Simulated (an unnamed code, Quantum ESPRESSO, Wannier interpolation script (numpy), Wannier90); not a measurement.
# GaFe3: anomalous Hall and Nernst conductivities from Wannier functions, part 3 of 4

How large a transverse current does the Berry curvature of GaFe3 drive, and how does it follow the filling?

Quantum ESPRESSO and Wannier90; PBE, plane waves, spinors with spin–orbit coupling; Wannier interpolation.

So far. Step 2 (The state with spin–orbit coupling): The run ends ferromagnetic, in the typed pattern.

## Step 9: Interpolation on dense meshes

Level of this step: Wannier interpolation of PBE plane-wave DFT on spinors with spin-orbit coupling, PseudoDojo norm-conserving fully relativistic potentials; rigid bands, intrinsic parts; majority spin along the axis (Wannier interpolation script (numpy)).

Now the model is summed over the zone. Several meshes show the convergence; the finer ones use the symmetry of the state to skip equivalent points.

A script takes Wannier90's subspace and gauge as they are, with no iterations of its own, and reads the exact spin matrices. Pairs of states closer than 0.02 eV are damped in the spin and orbital sums (the key broadening serves the optics alone). Meshes are rounded to multiples of the Wannier mesh, and the results are averaged over the point group, which imposes its zeros and equalities. The key l_leaves_out drops the listed p shells from the orbital operator. Vectors are given as (σ_yz, σ_zx, σ_xy). The axis is that of the majority spin, which the programs print as a positive magnetization (up less down electrons); the magnetic moment of electrons points against their spin, so papers that count along it give the other sign.

berry.in

```
seed = w
model = wannier90
reduce_mesh = true
fermi_energy = 17.68164
temperature = 300
threads = 8
electrons = 27
moments = -0.056 -0.056 0.000  1.755 1.755 0.000  1.555 1.555 -0.000  1.555 1.555 0.000
meshes = 20 20 20  40 40 40  64 64 64
outer_window = 7.12 61.48
frozen_window = 7.12 20.68
l_leaves_out = 4 7 10  # p shells of the metals
broadening = 0.05
plane = -0.0 -0.5 -0.5  0 1 0  0 0 1
plane_points = 61
node_window = 0.2
node_mesh = 10
```

The run is started by

```
$ python berry.py berry.in
```

Log:

```text
Wannier interpolation of Berry-phase quantities

 bands 126, functions 62, k-points 64 (4 4 4), neighbours 8
 states in the outer window: 110 to 125; frozen: 32 to 38
 subspace: Omega_I = 38.5725 A^2 [...]; least singular value of the projections 2.68e-01; [...]; share on the trial orbitals 0.9771
 total spread 48.2223 A^2
   n      centre (A)                     spread (A^2)
   1   -0.2927   -0.3070   -0.2785     1.0081
   2   -0.3605    0.2864    0.2132     1.0080
   3   -0.0897   -0.0846    0.4920     1.0068
   4   -0.0254    0.0445   -0.5046     1.0065
   5    0.4873   -0.0943   -0.1043     1.0068
   6    0.4540    0.1573    0.1628     1.0073
[...]
sums are averaged over 8 operations of the point group (4 with time reversal)
 Fermi level of the model for 27 electrons at 300 K: 17.6483 eV (-33 meV from the typed one)
 model ready after 27 s

 anomalous Hall conductivity at the Fermi level (S/cm)
   mesh            T = 0: yz          zx          xy    |  T: yz          zx          xy       seconds   points summed
   20   20   20       -853.6      -853.6         0.0  |      -709.6      -709.6         0.0      23.5      8000
   40   40   40       -801.7      -801.7         0.0  |      -738.9      -738.9         0.0      31.6     10944
   64   64   64       -849.7      -849.7         0.0  |      -690.8      -690.8         0.0     109.0     39744
 mesh 20 20 20: spin Hall z:xy x:yz y:zx      56.8    -187.2    -189.7; orbital    1698.8    1715.1    1730.2; Nernst   0.142   0.142   0.000
 mesh 40 40 40: spin Hall z:xy x:yz y:zx      28.6    -193.3    -192.0; orbital    1704.2    1719.8    1730.4; Nernst   0.303   0.303   0.000
 mesh 64 64 64: spin Hall z:xy x:yz y:zx      43.2    -195.0    -187.5; orbital    1700.4    1717.2    1729.4; Nernst   0.360   0.360   0.000
 largest part removed by the averaging on the shifted mesh 20 20 20 (noise of model and mesh): ahc 15, shc 60, ohc 42

 at the Fermi level, T = 300 K: states below 27.000, density of states 4.484 /eV a cell
 anomalous Nernst conductivity yz zx xy (A/(m K)):     0.360     0.360     0.000
 plasma energies xx yy zz (eV):    4.914    4.914    4.930
 spin moment of the model (muB):    4.702    4.702    0.000
 orbital moment about the atoms (muB):   0.1806   0.1806   0.0000
 spin Hall conductivity ((hbar/e) S/cm); rows current, columns field
   x         0.0        0.0      193.7
             0.0        0.0     -195.0
          -204.0      187.5        0.0
   y         0.0        0.0      195.0
             0.0        0.0     -193.7
          -187.5      204.0        0.0
   z        37.2       43.2        0.0
           -43.2      -37.2        0.0
             0.0        0.0        0.0
 orbital (atom-centred) Hall conductivity ((hbar/e) S/cm); rows current, columns field
   x         0.0        0.0       -6.3
             0.0        0.0     1717.2
            -6.6    -1729.4        0.0
   y         0.0        0.0    -1717.2
             0.0        0.0        6.3
          1729.4        6.6        0.0
   z         9.8     1700.4        0.0
         -1700.4       -9.8        0.0
             0.0        0.0        0.0
[...]
curvature map on 61 x 61 points: largest |Omega| x y z (A^2)      775.1      582.3      534.7

 touching points of neighbouring bands within 0.2 eV: 40 found (51 s; the search isn't exhaustive)
    k (fractional)              lower band  E-EF (eV)  Chern number
   0.4114  -0.0837   0.3189       29       0.044 line or unresolved
  -0.4698  -0.3715  -0.3715       28       0.198 line or unresolved
   0.4816   0.3846   0.3843       28       0.170 line or unresolved
   0.0213   0.4318   0.4091       29       0.009 line or unresolved
  -0.3281  -0.3390  -0.0004       26       0.062 line or unresolved
  -0.0708   0.4151   0.3357       29       0.010 line or unresolved
   0.4033  -0.4984   0.4019       28       0.130 line or unresolved
   0.3100   0.3315   0.0002       26       0.091 line or unresolved
   0.4205   0.0097   0.4087       29       0.010 line or unresolved
  -0.4171   0.3162   0.2295       26      -0.184 line or unresolved
   0.0346  -0.4696   0.0002       28       0.098 line or unresolved
  -0.4690   0.0558  -0.0002       28       0.084 line or unresolved
  -0.4260  -0.2489  -0.4260       26      -0.005 line or unresolved
   0.2268   0.2260  -0.2124       27      -0.007 line or unresolved
  -0.2505  -0.4260  -0.4269       26      -0.006       -1
   0.0627  -0.0675   0.4945       27       0.003 line or unresolved
  -0.0684   0.0612   0.4944       27       0.003 line or unresolved
  -0.2247   0.1398   0.3177       27      -0.025 line or unresolved
  -0.0531   0.3648   0.4048       29       0.004 line or unresolved
  -0.4644  -0.4055   0.0117       29      -0.048 line or unresolved
   0.0835  -0.2484   0.3142       27      -0.019 line or unresolved
  -0.1437   0.4786  -0.3050       27      -0.010 line or unresolved
  -0.0057  -0.2333  -0.4432       27      -0.018 line or unresolved
   0.1553  -0.2227   0.2861       27       0.011 line or unresolved
   0.4062   0.4142  -0.0076       28      -0.029 line or unresolved
   0.4389   0.2198   0.0000       27      -0.016 line or unresolved
   0.0802  -0.3893  -0.3801       28      -0.058 line or unresolved
  -0.2369  -0.0010  -0.4419       27      -0.020 line or unresolved
   0.4121  -0.2757  -0.2940       26      -0.145 line or unresolved
   0.4094   0.4670  -0.0100       29      -0.048 line or unresolved
   0.1660   0.4261   0.0006       26      -0.002 line or unresolved
  -0.4374   0.4319   0.4954       27       0.003 line or unresolved
   0.0137   0.4139   0.4224       28      -0.009 line or unresolved
  -0.3982  -0.4147  -0.0004       29       0.049 line or unresolved
   0.1853   0.1860  -0.2436       27       0.014 line or unresolved
   0.0132  -0.4165  -0.3925       29       0.001 line or unresolved
   0.4347  -0.4367   0.4968       27       0.004 line or unresolved
   0.3858   0.0417   0.0042       26       0.070 line or unresolved
  -0.3931   0.0760  -0.3765       28      -0.052 line or unresolved
  -0.3950  -0.4751  -0.0180       29      -0.052 line or unresolved

 done after 276 s
```

Run time: 4.6 min. Hardware: 8 threads of Arm Neoverse N1, shared host; peak memory 0.93 GiB; 25 min of CPU time.

Counting electrons on the dense mesh moves the Fermi energy by -33 meV from the typed one; the mesh and smearing of the self-consistent run and the miss of the model all enter. All sums of the script use the moved value.

The model follows the run's bands within 1.5 eV of the Fermi energy to 8.5 meV r.m.s. and 106 meV at worst, inside the 50 and 400 meV that were set as limits.

On the meshes from coarse to fine the Hall conductivity along the spin axis at 300 K reads -1004, -1045 and -977 S/cm. The last step changes it by about 7 %.

T = 300 K, mesh [64, 64, 64]. Anomalous Hall conductivity, yz = zx against shift of the Fermi energy, zero at the neutral filling:

```
shift of the Fermi energy (eV)  anomalous Hall conductivity, yz = zx (S/cm)
                         -1.50                                         -421
                         -1.40                                         -195
                         -1.30                                        -62.1
                         -1.20                                         -178
                         -1.10                                         -150
                         -1.00                                         29.7
                         -0.90                                         -160
                         -0.80                                         -601
                         -0.65                                        -1159
                         -0.55                                         -520
                         -0.45                                         -457
                         -0.35                                         -625
                         -0.25                                         -294
                         -0.15                                         -106
                         -0.05                                         -574
                          0.00                                         -691
                          0.05                                         -634
                          0.15                                         -338
                          0.25                                         -255
                          0.35                                         -250
                          0.45                                        -47.7
                          0.55                                        -39.3
                          0.65                                        -21.9
                          0.80                                        -23.2
                          0.90                                        -24.5
                          1.00                                        -34.4
                          1.10                                        -44.1
                          1.20                                         15.5
                          1.30                                          200
                          1.40                                          351
                          1.50                                          552
```

Sign(Ω) log10(1 + |Ω|/Å²), Ω along x of the filled states over k along [0.0, 1.0, 0.0] and k along [0.0, 0.0, 1.0].

Ten even steps from '_' (-1.30) to '@' (1.39), each cell a mean:
```
======++++++++++++++**==--==++**####**++++++++++++**======--
====++++++++++++++**##%%%%##**####**::--**##++++============
==++++++++**++++++**######**++========++++**####@@%%++==++==
**++++++++**************##++++++++++++++++++++++++**@@==++**
++************++++++++++++++++++++++++++++++++++++++@@##++++
++++****##++==++++++++++++++++++++++++++++++++++++++####++++
++**####++==++++++++++++++++++++++++++++++++++++++++++--++++
**%%##====++++++++++++++++++++++++++++++++++++++++++++__--++
**@@****++++++++++++++++++++++++++++++++++++++++++++++--::++
%%@@%%**--++++++++++++++++++++++++++++++++++++++++++++++####
**####++++++++++++++++++++++++++++++++++++++++++++++++******
******++++++++++++++++++++++++++++++++++++++++++++++++####**
####++==++++++++++++++++++++++++++++++++++++++++++--**%%@@%%
++::--====++++++++++++++++++++++++++++++++++++++++++****%%**
++--__==++++++++++++++++++++++++++++++++++++++++++====##%%**
++++--++++++++++++++++++++++++++++++++++++++++====++####**++
++++####++++++++++++++++++++++++++++++++++++++==++##****++++
++++##@@++++++++++++++++++++++++++++++++++++++**********++++
****++@@**++++++++++++++++++++++++##**************++++++++**
==--++++%%@@####**++++======++++**##%%##**++++++**++++++++==
======--====++++##**--::**########%%%%##**++++++++++++++====
--======**++++++++++++**####**++==--==**++++++++++++++====--
```
Columns: k along [0.0, 1.0, 0.0] from -0.5 to 0.5; rows upwards: k along [0.0, 0.0, 1.0] from -0.5 to 0.5.

Touching points found near the Fermi energy:

```
     k1       k2        k3  lower band of the model  E - EF (eV)  Chern number (0: line or unresolved)
 0.4114  -0.0837    0.3189                       29        0.044                                     0
-0.4698  -0.3715   -0.3715                       28        0.198                                     0
 0.4816   0.3846    0.3843                       28         0.17                                     0
 0.0213   0.4318    0.4091                       29        0.009                                     0
-0.3281   -0.339  -4.00e-4                       26        0.062                                     0
-0.0708   0.4151    0.3357                       29         0.01                                     0
 0.4033  -0.4984    0.4019                       28         0.13                                     0
   0.31   0.3315   2.00e-4                       26        0.091                                     0
 0.4205   0.0097    0.4087                       29         0.01                                     0
-0.4171   0.3162    0.2295                       26       -0.184                                     0
 0.0346  -0.4696   2.00e-4                       28        0.098                                     0
 -0.469   0.0558  -2.00e-4                       28        0.084                                     0
 -0.426  -0.2489    -0.426                       26       -0.005                                     0
 0.2268    0.226   -0.2124                       27       -0.007                                     0
-0.2505   -0.426   -0.4269                       26       -0.006                                    -1
 0.0627  -0.0675    0.4945                       27        0.003                                     0
-0.0684   0.0612    0.4944                       27        0.003                                     0
-0.2247   0.1398    0.3177                       27       -0.025                                     0
-0.0531   0.3648    0.4048                       29        0.004                                     0
-0.4644  -0.4055    0.0117                       29       -0.048                                     0
 0.0835  -0.2484    0.3142                       27       -0.019                                     0
-0.1437   0.4786    -0.305                       27        -0.01                                     0
-0.0057  -0.2333   -0.4432                       27       -0.018                                     0
 0.1553  -0.2227    0.2861                       27        0.011                                     0
 0.4062   0.4142   -0.0076                       28       -0.029                                     0
 0.4389   0.2198         0                       27       -0.016                                     0
 0.0802  -0.3893   -0.3801                       28       -0.058                                     0
-0.2369   -0.001   -0.4419                       27        -0.02                                     0
 0.4121  -0.2757    -0.294                       26       -0.145                                     0
 0.4094    0.467     -0.01                       29       -0.048                                     0
  0.166   0.4261   6.00e-4                       26       -0.002                                     0
-0.4374   0.4319    0.4954                       27        0.003                                     0
 0.0137   0.4139    0.4224                       28       -0.009                                     0
-0.3982  -0.4147  -4.00e-4                       29        0.049                                     0
 0.1853    0.186   -0.2436                       27        0.014                                     0
 0.0132  -0.4165   -0.3925                       29        0.001                                     0
 0.4347  -0.4367    0.4968                       27        0.004                                     0
 0.3858   0.0417    0.0042                       26         0.07                                     0
-0.3931    0.076   -0.3765                       28       -0.052                                     0
 -0.395  -0.4751    -0.018                       29       -0.052                                     0
```

(Continued in part 4 of 4.)

[Logs and program files are shortened in this print: banners, set-up blocks, solver, clock and traceback lines can be left out without a mark of their own.]

[Logs are printed without paths, hosts, clocks, repeated set-up lines and the standing remarks that a program may print on its own settings, such as how far it seeks lower states.]

[Hosts, paths, dates, database ids (printed as entryN), source tags and the programs' standing remarks are cut or masked in the printed files.]

[Where a cell is said to come from a database of computed structures, the database is the Materials Project.]

[Lattice constants of own cells that a recipe calls measured were typed without a cited source.]

[This study's Quantum ESPRESSO runs used version 7.5.]
